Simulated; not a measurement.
# Angle-resolved view of bilayer H-TaSe2, part 2 of 3

Aim: the bands that angle-resolved photoemission would see on bilayer H-TaSe2, and the vacuum level. The plain 1×1 cell leaves out the charge-density wave that the real sheet forms. Spin–orbit coupling is left out of the bands unless a step names it.

DFT, LDA, plane-wave PAW, default files, scalar-relativistic.

So far, work function, upper face (eV): step 3 (relaxation) 5.73.

### 4. Bands by layer

This is the main run. States are solved along the surface zone's path and weighed by where they lie along the normal, since photoemission sees the top layers.

Contents of input.yaml:

```yaml
crystal:
  lattice:
    - [3.43, 0.0, 0.0]
    - [-1.715, 2.970467135, 0.0]
    - [0.0, 0.0, 24.71044]
  atoms:
    - { symbol: Se, position: [0.6666666667, 0.3333333333, 0.6840204985] }
    - { symbol: Ta, position: [0.0, 0.0, 0.6172182001] }
    - { symbol: Se, position: [0.6666666667, 0.3333333333, 0.5513209752] }
    - { symbol: Se, position: [0.3333333333, 0.6666666667, 0.4486790248] }
    - { symbol: Ta, position: [0.0, 0.0, 0.3827817999] }
    - { symbol: Se, position: [0.3333333333, 0.6666666667, 0.3159795015] }
kpoints:
  mp_grid: { grid: [12, 12, 1] }
scf:
  occupations: { method: fermi_dirac, width: 0.02 }
  n_extra_bands: 8
hamiltonian:
  xc: lda
  pseudopotentials: { kind: paw }
output:
  forces: true
  write_potential: true
  volumetric_format: []
  efg: { contact_densities: true }
  dos:
    projected: true
    de: 0.05
    e_range: [-30, 12]
    method: { smearing: { sigma: 0.12, scheme: gaussian } }
  eigenstates:
    kpoints:
      - [0.33333333, 0.33333333, 0.0]
      - [0.31666667, 0.31666667, 0.0]
      - [0.3, 0.3, 0.0]
      - [0.28333333, 0.28333333, 0.0]
      - [0.26666667, 0.26666667, 0.0]
      - [0.25, 0.25, 0.0]
      # [... 40 more points ...]
      - [0.36666667, 0.26666667, 0.0]
      - [0.35, 0.3, 0.0]
    e_range: [-8.0, 6.0]
    unfold:
      supercell_matrix: [[1, 0, 0], [0, 1, 0], [0, 0, 1]]
      layers:
        axis: 3
        edges: [0.141641, 0.405358, 0.449079, 0.550921, 0.594642, 0.858359]
```

The run is started by

```console
$ dft run input.yaml --threads 4 --pin off --max-ram 8192MiB --backend cpu --events-out ev --progress --plain --runs-dir out
```

Numbers of over 12 decimals in the logs are rounded to 6 here.

Log:

```text
[...]
Crystal: 6 atoms, lattice volume = 251.767 Å³
Basis set: ecut = 420 eV, 4871 PW (Γ)
Bands: 53, of which v1, the nominal top of the filled ones, is band 45 counted from 1 (44 counted from 0)
Symmetry: 12 space group operations
[...]
k-points: 19 of 144
[...]
SCF iter   1: F=—  HF=-40903.100709 eV  |F-HF|=—  |Δ(HF+E_count)|=         —  Δρ=4.55e-3  dr2=2.15e-1  ethr=1.77e-3  ⟨swp⟩=8.1  Hψ=3759  notcnv=0  defer=2
[...]
SCF iter   7: F=-40903.086329 eV  HF=-40903.086329 eV  |F-HF|=4.84e-9  |Δ(HF+E_count)|=   5.16e-7  Δρ=3.87e-6  dr2=5.71e-8  ethr=1.11e-10  ⟨swp⟩=19.2  Hψ=9510  notcnv=0
SCF 1 converged in 7 iterations: F = -40903.086329 eV  dr2 = 5.71e-8
[...]
SCF converged after 7 iterations
Free energy (F): -40903.086329 eV
[...]
Internal energy: -40903.078695 eV  (E = F + TS)
E sigma→0 (E₀):  -40903.082512 eV
Entropy (-TS):   -0.007634 eV (-1.272 meV/atom)
Fermi energy:    2.936279 eV
[...]
--- Forces (eV/Å), atoms counted from 1 ---
  atom   1  Se     0.00000000     0.00000000     0.11139664
  atom   2  Ta     0.00000000     0.00000000     0.04965980
  atom   3  Se     0.00000000     0.00000000     0.12042213
  atom   4  Se     0.00000000    -0.00000000    -0.12042213
  atom   5  Ta     0.00000000    -0.00000000    -0.04965980
  atom   6  Se    -0.00000000    -0.00000000    -0.11139664
  max |Σ_I F_I| component: 2.31e-18 eV/Å
[...]
atom   1  Se V_zz =    -9.256009   η = 0.0000   by run symmetry: allowed
            electrostatic potential = -4705.555481 V   contact ρ = 261628.044477 e/Å³
  atom   2  Ta V_zz =   -18.669625   η = 0.0000   by run symmetry: allowed
            electrostatic potential = -14480.327110 V   contact ρ = 8123651.132298 e/Å³
  atom   3  Se V_zz =    -3.252922   η = 0.0000   by run symmetry: allowed
            electrostatic potential = -4705.291899 V   contact ρ = 261628.232821 e/Å³
  atom   4  Se V_zz =    -3.252922   η = 0.0000   by run symmetry: allowed
            electrostatic potential = -4705.291899 V   contact ρ = 261628.232821 e/Å³
  atom   5  Ta V_zz =   -18.669625   η = 0.0000   by run symmetry: allowed
            electrostatic potential = -14480.327110 V   contact ρ = 8123651.132298 e/Å³
  atom   6  Se V_zz =    -9.256009   η = 0.0000   by run symmetry: allowed
            electrostatic potential = -4705.555481 V   contact ρ = 261628.044477 e/Å³
--- Band table (eV; the first three rows and the last of 19) ---
  k-point 0: bands = [... 41 lower, 1.9807, 1.9807, 2.3173, 3.5016, 4.3871, 5.8790, 5.8790, 6.2566, ... 4 higher]
  k-point 1: bands = [... 41 lower, 1.8365, 1.9246, 2.4481, 3.4471, 4.0736, 5.9299, 5.9382, 6.0037, ... 4 higher]
  k-point 2: bands = [... 41 lower, 1.4750, 1.6380, 2.4339, 3.1908, 3.5023, 5.5853, 5.7949, 5.8185, ... 4 higher]
  k-point 18: bands = [... 41 lower, 0.4461, 1.1804, 1.1804, 3.6171, 3.6171, 4.9990, 5.0260, 6.6038, ... 4 higher]
```

It took 12 s on 4 threads of Arm Neoverse V1, shared host; peak memory 0.83 GiB; 45 s of CPU time.

Numbers from this step:

- free energy: -40903.0863 eV
- energy at zero smearing: -40903.0825 eV
- smearing term TS: 0.007634 eV
- Fermi energy: 2.936 eV
- share of occupied states in no projected shell: 0.0105 of the occupied states in the window
- DOS at the Fermi level: 4.827 states/eV/cell
- work function, upper face: 5.736 eV
- work function, lower face: 5.736 eV

A(k,E), total over k along the path and E. Zero: Fermi level.

Ten even steps from '_' (0.04 eV⁻¹) to '@' (7.36 eV⁻¹), each cell a mean:
```
____..--++++++==++##@@@@%%@@@@##++++++==++****++++==::______
__..----::--==++**==--::::::::==++++====--::..__....----..__
----..____......__________________..__________________..----
______________________......________________________________
____________________............____________________________
----..__________..::::::::::::::::__________________..::----
__..::--::::::----....______....::--::..______....----::..__
________..::--::::::::::::::::::::::------------::..________
______..::::::::::::==**##**==::....::--==++====--....______
..::::::::::::::--++++--::--++****++==----::::::--::::::::..
--::::....----==##**==++**++==++++++==--::::::..::==--::::--
::::::--++----==----++**++++++--::::::----------::::==--::::
----====::::----::==::______..----::::....::::::::----====--
====++==--==--::--..____________--::::::::::--------========
----::::--------..________________::--------::::::::..::----
--::--==------::..______________..::--::::::::::::::::::::--
++++==----::..____..............____..::......::::::::--++++
....::::..........______________......::--::......::----::..
________________..................________..------::..______
________________________....________________________________
____________________________________________________________
____________________________________________________________
```
Columns: k along the path (Å⁻¹) from 0 to 2.89; rows upwards: E (eV) from -7.7 to 3.36.

A(k,E), top over k along the path and E. Zero: Fermi level.

Ten even steps from '0' (0.01 eV⁻¹) to '9' (2.52 eV⁻¹), each cell a mean:
```
001466545699899755555776642100
013333466532222455543211113310
431011110000000001100000000134
100000000000100000000000000001
100000000011011000000000000001
432000001222222210000000001234
013332233110001123100001133210
000123322222222222333333310000
000112222236764211234444311000
112222223453234565433222321211
221113346545554444332211233222
112343232255455322122222223221
334422232320001332111111222443
344333323100000022222222233433
432233331000000002334322211234
322333221100000012322222222223
333221100121112100011112222333
001100010000000001112100011110
000000000111011100000112210000
000000000000000000000000000000
000000000000000000000000000000
000000000000000000000000000000
```
Columns: k along the path (Å⁻¹) from 0 to 2.89; rows upwards: E (eV) from -7.7 to 3.36.

A(k,E), middle over k along the path and E. Zero: Fermi level.

Ten even steps from '0' (0.01 eV⁻¹) to '9' (1.14 eV⁻¹), each cell a mean:
```
000112334798689633222221100000
000111244433333454432100000000
000001100000000000000000000000
000000000001210000000000000000
000000000122123100000000000000
110000001211111220000000000111
001111122100000112210011221100
000012332222122222233333200000
000133322234553211234444321000
223332222342123444332222332322
432113446533433455543222344334
332354443244444223343333234333
444433322310001321222233344444
456533213100000022123344445654
333333331000000002222322222343
322444421000000012433222222123
986554210111111100142222222479
234322232000000013335421135642
000000002332122321000255542100
000000000011211000000000000000
000000000000000000000000000000
000000000000000000000000000000
```
Columns: k along the path (Å⁻¹) from 0 to 2.89; rows upwards: E (eV) from -7.7 to 3.36.

Peaks of A(k,E) at the labelled points: for each region the eleven nearest the zero at most, each over 6 % of that point's highest, and the highest may be left out; weight and spread sum the levels within three half widths or 0.3 eV, so near peaks share levels. Peaks of the spectral function, the first 40 of 72 rows:

```csv
point,weight on,E (eV),A (1/eV),weight near the peak,rms spread of levels (eV)
K,total,-5.04,6.643,3,0.018
K,total,-4.56,3.213,1,0
K,total,-4.1,4.817,2,0
K,total,-3.22,5.992,3,0.056
K,total,-2.5,2.651,1,0
K,total,-1.76,4.46,2,0
K,total,0.68,4.35,2,0
K,total,2.08,4.33,2,0.013
K,top,-5.04,1.14,0.487,0.018
K,top,-4.56,0.916,0.293,0
K,top,-4.1,1.872,0.81,0
K,top,-3.22,1.95,0.986,0.056
K,top,-2.5,0.684,0.241,0
K,top,-1.76,1.378,0.619,0
K,top,0.68,1.774,0.818,0
K,top,2.08,1.712,0.792,0.013
K,middle,-5.04,1.864,0.868,0.018
K,middle,-4.58,0.506,0.691,0.179
K,middle,-4.1,0.588,0.225,0
K,middle,-3.22,1.108,0.557,0.056
K,middle,-2.5,0.561,0.218,0
K,middle,-1.76,0.915,0.413,0
K,middle,0.68,0.281,0.127,0
Γ,total,-6.26,2.18,1,0
Γ,total,-5.08,2.203,1,0
Γ,total,-2.14,9.339,5,0.064
Γ,total,-0.98,8.803,5,0.146
Γ,total,0.56,2.368,1,0
Γ,total,1.46,2.331,1,0
Γ,total,2.96,5.316,6,0.199
Γ,total,3.36,8.476,6,0.199
Γ,top,-6.26,0.609,0.277,0
Γ,top,-5.08,0.853,0.39,0
Γ,top,-2.14,3.042,1.625,0.063
Γ,top,-0.98,2.803,1.616,0.15
Γ,top,0.56,0.818,0.351,0
Γ,top,1.46,0.514,0.209,0
Γ,top,2.96,1.478,2.099,0.18
Γ,top,3.36,3.322,2.099,0.18
Γ,middle,-6.26,0.609,0.284,0
```

The DOS has structure finer than the step of the table below, so its rows give means over 1 eV, whole bins alone (the curve runs from -16.4 to 3.08 eV). Peaks (eV: height): total -12.3: 8.04, -2.5: 7.47, -1.9: 6.54, -1.4: 6.55; Se 4p -3.5: 4.00, -2.5: 5.11, -1.8: 4.44, -1.4: 4.61; Ta 5d -12.3: 1.11, -2.5: 2.12, -0.1: 3.56; Se 4s -12.3: 6.76; Ta 6s -14.0: 0.346, -13.2: 0.311, -5.4: 0.398, -4.4: 0.413.

* holds the states left over by the projection beside any projected weight of its own. The DOS by E, zero at the Fermi level; means over each step; values in states/eV/cell:

| E (eV) | total | Se 4p | Ta 5d | Se 4s | Ta 6s | Ta 6p* |
| --- | --- | --- | --- | --- | --- | --- |
| -15 | 0.0826 | 0.00131 | 3.9e-4 | 0.0553 | 0.0253 | 1.6e-4 |
| -14 | 1.11 | 0.0453 | 0.0236 | 0.781 | 0.258 | 0.00586 |
| -13 | 4.19 | 0.133 | 0.300 | 3.49 | 0.218 | 0.0371 |
| -12 | 2.62 | 0.0329 | 0.348 | 2.21 | 0.0151 | 0.0112 |
| -11 | 0 | 0 | 0 | 0 | 0 | 0 |
| -10 | 0 | 0 | 0 | 0 | 0 | 0 |
| -9 | 0 | 0 | 0 | 0 | 0 | 0 |
| -8 | 0 | 0 | 0 | 0 | 0 | 0 |
| -7 | 2.0e-4 | 1.2e-4 | 4.1e-5 | 1.3e-5 | 1.6e-5 | 1.6e-6 |
| -6 | 1.35 | 0.919 | 0.233 | 0.0442 | 0.133 | 0.0167 |
| -5 | 3.77 | 2.50 | 0.835 | 0.122 | 0.264 | 0.0466 |
| -4 | 4.41 | 2.87 | 1.04 | 0.220 | 0.198 | 0.0800 |
| -3 | 4.86 | 3.30 | 1.32 | 0.110 | 0.0500 | 0.0861 |
| -2 | 5.58 | 3.76 | 1.62 | 0.0705 | 0.0267 | 0.106 |
| -1 | 3.94 | 2.89 | 0.882 | 0.0655 | 0.0146 | 0.0868 |
| 0 | 3.64 | 1.01 | 2.43 | 0.0519 | 0.0441 | 0.103 |
| 1 | 0.450 | 0.109 | 0.312 | 0.0153 | 0.00445 | 0.00918 |
| 2 | 0.657 | 0.136 | 0.456 | 0.00786 | 0.0300 | 0.0272 |

Sums over each group's atoms; a table of it gives point samples, which can step over narrow peaks. The DOS of the group by E, zero at the Fermi level; 7 of 12 lines; values in states/eV:

| E (eV) | layer 2: Ta 5d | other layers: Ta 5d | layer 1: Se 4p | other layers: Se 4p | layer 3: Se 4p | middle: Se 4p | layer 1: Se 4s |
| --- | --- | --- | --- | --- | --- | --- | --- |
| -15 | 0 | 0 | 0 | 0 | 0 | 0 | 1.1e-5 |
| -14 | 0.00994 | 0.00994 | 0.00685 | 0.00685 | 0.0181 | 0.0181 | 0.129 |
| -13 | 0.135 | 0.135 | 0.0258 | 0.0258 | 0.0441 | 0.0441 | 0.646 |
| -12 | 0.0539 | 0.0539 | 0.00210 | 0.00210 | 7.3e-4 | 7.3e-4 | 0.254 |
| -11 | 0 | 0 | 0 | 0 | 0 | 0 | 0 |
| -10 | 0 | 0 | 0 | 0 | 0 | 0 | 0 |
| -9 | 0 | 0 | 0 | 0 | 0 | 0 | 0 |
| -8 | 0 | 0 | 0 | 0 | 0 | 0 | 0 |
| -7 | 0 | 0 | 0 | 0 | 0 | 0 | 0 |
| -6 | 0.0846 | 0.0846 | 0.0889 | 0.0889 | 0.240 | 0.240 | 0.0164 |
| -5 | 0.313 | 0.313 | 0.333 | 0.333 | 0.565 | 0.565 | 0.0177 |
| -4 | 0.380 | 0.380 | 0.643 | 0.643 | 0.416 | 0.416 | 0.0296 |
| -3 | 0.562 | 0.562 | 0.668 | 0.668 | 0.729 | 0.729 | 0.0204 |
| -2 | 0.947 | 0.947 | 0.948 | 0.948 | 1.08 | 1.08 | 0.0304 |
| -1 | 0.443 | 0.443 | 0.908 | 0.908 | 0.673 | 0.673 | 0.0131 |
| 0 | 1.65 | 1.65 | 0.251 | 0.251 | 0.324 | 0.324 | 0.0126 |
| 1 | 0.0597 | 0.0597 | 0.00236 | 0.00236 | 0.0252 | 0.0252 | 0.00153 |
| 2 | 0.0682 | 0.0682 | 0.00160 | 0.00160 | 0.00157 | 0.00157 | 0 |
| 3 | 3.38 | 3.38 | 0.710 | 0.710 | 0.545 | 0.545 | 0.0548 |

This run's widths, added to any smearing of the DOS itself: Gaussian 0.15 eV, Lorentzian 0.2 eV. Intensity against binding energy, zero at the Fermi level; values in % of the maximum within 13 eV:

```csv
binding energy (eV),21.2 eV,150 eV,1486.7 eV,5414.7 eV,5950 eV
-1.0,2.06,0.640,1.42,0.766,0.715
-0.5,4.58,1.30,3.18,1.74,1.62
0.0,42.5,10.2,30.5,17.2,16.0
0.5,51.6,15.5,34.7,18.3,17.0
1.0,67.1,23.6,43.0,21.5,20.0
1.5,93.7,31.6,60.0,30.0,27.9
2.0,96.7,31.5,63.1,32.0,29.7
2.5,95.5,31.1,62.0,31.3,29.1
3.0,74.2,25.2,48.7,25.0,23.3
3.5,82.5,30.5,56.7,30.5,28.6
4.0,59.1,22.3,40.2,21.6,20.3
4.5,65.5,26.1,45.5,25.1,23.7
5.0,48.6,17.9,33.3,18.0,16.9
5.5,50.1,18.4,34.2,18.3,17.2
6.0,18.3,7.13,12.7,7.01,6.62
6.5,3.41,1.39,2.45,1.38,1.31
7.0,1.56,0.694,1.18,0.693,0.658
7.5,1.01,0.515,0.833,0.515,0.493
8.0,0.732,0.445,0.677,0.448,0.431
8.5,0.564,0.430,0.609,0.433,0.421
9.0,0.452,0.456,0.600,0.460,0.450
9.5,0.372,0.529,0.649,0.535,0.527
10.0,0.312,0.676,0.777,0.683,0.676
10.5,0.267,0.969,1.06,0.977,0.972
11.0,0.231,1.64,1.71,1.64,1.64
11.5,-,3.76,3.81,3.75,3.74
12.0,-,26.6,26.3,26.0,26.0
12.5,-,98.9,99.3,99.6,99.6
13.0,-,59.7,60.9,62.1,62.2
13.5,-,25.4,26.2,27.1,27.2
14.0,-,15.9,16.4,17.3,17.4
14.5,-,6.98,7.33,7.81,7.86
15.0,-,1.44,1.51,1.55,1.55
15.5,-,0.724,0.767,0.762,0.762
16.0,-,0.479,0.514,0.501,0.500
```

Maxima picked by a test of local sharpness, so broad peaks and shoulders can be missing; peaks within 0.45 eV of a curve's cut are left out. Valence peaks, by row:

```csv
photon energy (eV),binding energy (eV),height (% of the maximum within 13 eV),main shell,its share (%)
21.2,5.35,55.49,Se 4p,72.3
21.2,4.5,65.85,Se 4p,71.04
21.2,3.6,85.1,Se 4p,66.3
21.2,3.1,75.33,Se 4p,67.82
21.2,2.55,98.31,Se 4p,65.69
21.2,1.9,100,Se 4p,65.36
21.2,1.5,94.28,Se 4p,68.14
21.2,0.2,66.71,Ta 5d,70.79
150,12.45,100,Se 4s,96.79
150,5.35,19.94,Se 4p,75.7
150,4.45,26.46,Se 4p,70.36
150,3.6,31.69,Se 4p,70.03
150,2.55,32.07,Se 4p,78.94
150,1.85,33.05,Se 4p,78.53
150,0.25,16.31,Se 4p,49.11
1487,12.45,100,Se 4s,88.12
1487,5.35,37.74,Se 4p,62.77
1487,4.5,45.78,Se 4p,58.49
1487,3.6,58.63,Se 4p,55.41
1487,3.15,49.68,Se 4p,59.4
1487,2.55,63.75,Se 4p,58.44
1487,1.9,65.02,Se 4p,57.91
1487,0.2,47.59,Ta 5d,73.99
5415,12.45,100,Se 4s,92.95
5415,5.35,20.1,Se 4p,50.66
5415,4.45,25.38,Se 4p,45.07
5415,3.6,31.7,Se 4p,43.79
5415,2.55,32.17,Se 4p,49.51
5415,1.9,32.91,Se 4p,48.9
5415,0.2,26.73,Ta 5d,76.75
5950,12.45,100,Se 4s,93.41
5950,5.35,18.89,Se 4p,49.72
5950,4.45,23.97,Se 4p,43.99
5950,3.6,29.76,Se 4p,43
5950,2.55,29.88,Se 4p,49.15
5950,1.9,30.58,Se 4p,48.52
5950,0.2,24.88,Ta 5d,76.44
```

From the Fermi level. Table of planar mean, electrostatic potential by z:

| z (Å) | planar mean, electrostatic potential (eV) |
| --- | --- |
| 0 | 5.74 |
| 1 | 5.74 |
| 2 | 5.74 |
| 3 | 5.74 |
| 4 | 5.74 |
| 5 | 5.73 |
| 6 | 5.52 |
| 7 | 0.967 |
| 8 | -4.12 |
| 9 | -9.83 |
| 10 | -8.70 |
| 11 | -4.18 |
| 12 | 1.60 |
| 13 | -1.57 |
| 14 | -4.82 |
| 15 | -13.1 |
| 16 | -6.17 |
| 17 | -3.59 |
| 18 | 3.84 |
| 19 | 5.64 |
| 20 | 5.73 |
| 21 | 5.74 |
| 22 | 5.74 |
| 23 | 5.74 |
| 24 | 5.74 |

Shapes are the site's partial DOS without matrix elements, which overweights lines from ligand s bands. Intensity against emission energy less the core level's binding energy, zero at the Fermi level; read off at these points; values in % of the unpolarised maximum:

```csv
emission energy less the core level's binding energy (eV),Se K-beta valence,"Se K-beta valence, E along x","Se K-beta valence, E along y","Se K-beta valence, E along z",Se L3-N1,Ta L-beta5
-16.00,1.93,1.85,1.85,2.07,4.35,8.59
-15.50,2.20,2.10,2.10,2.40,6.55,9.86
-15.00,2.57,2.43,2.43,2.84,11.2,11.4
-14.50,3.07,2.87,2.87,3.45,20.5,13.2
-14.00,3.67,3.40,3.40,4.20,35.2,15.2
-13.50,4.27,3.92,3.92,4.97,57.2,17.2
-13.00,4.73,4.32,4.32,5.54,87.3,18.8
-12.50,4.88,4.49,4.49,5.66,98.2,19.9
-12.00,4.82,4.52,4.52,5.44,63.6,20.3
-11.50,4.82,4.61,4.61,5.25,28.4,20.1
-11.00,5.05,4.90,4.90,5.34,13.9,19.8
-10.50,5.52,5.41,5.41,5.73,8.17,19.8
-10.00,6.24,6.15,6.15,6.39,5.40,20.2
-9.50,7.24,7.17,7.17,7.37,3.87,21.3
-9.00,8.62,8.56,8.56,8.72,2.95,23.0
-8.50,10.5,10.5,10.5,10.6,2.36,25.6
-8.00,13.2,13.2,13.2,13.4,1.99,29.1
-7.50,17.3,17.2,17.2,17.4,1.78,33.6
-7.00,23.4,23.3,23.3,23.6,1.75,39.3
-6.50,32.5,32.5,32.5,32.6,2.01,46.2
-6.00,44.9,45.2,45.2,44.3,2.73,54.2
-5.50,58.4,59.3,59.3,56.6,3.64,62.8
-5.00,70.2,71.4,71.4,67.9,4.67,71.6
-4.50,79.7,80.4,80.4,78.4,5.79,79.9
-4.00,87.4,87.4,87.4,87.5,6.15,87.3
-3.50,93.6,94.2,94.2,92.3,5.82,93.4
-3.00,97.9,100,100,92.8,4.40,97.7
-2.50,100.0,103,103,93.7,3.38,99.8
-2.42,100.0,103,103,94.0,3.29,100.0
-2.00,98.3,99.4,99.4,96.0,3.04,99.4
-1.72,95.1,94.3,94.3,96.5,2.93,98.1
-1.50,91.2,88.9,88.9,95.7,2.82,96.4
-1.00,78.2,72.8,72.8,88.8,2.49,91.0
-0.50,61.8,55.2,55.2,74.6,1.99,83.5
0.00,45.7,40.0,40.0,56.5,1.43,74.4
0.50,32.6,28.7,28.7,40.0,0.866,64.3
1.00,23.4,20.8,20.8,28.2,0.577,54.4
```

(Part 2 of 3 ends here.)

[Logs are printed without paths, hosts, clocks, repeated set-up lines and the standing remarks that a program may print on its own settings, such as how far it seeks lower states.]

[Hosts, paths, dates, database ids (printed as entryN), source tags and the programs' standing remarks are cut or masked in the printed files.]

[Maps of the electrostatic potential energy from the program leave out the sawtooth potential of an applied field or a dipole correction, so their vacuum need not be flat; work functions include it.]
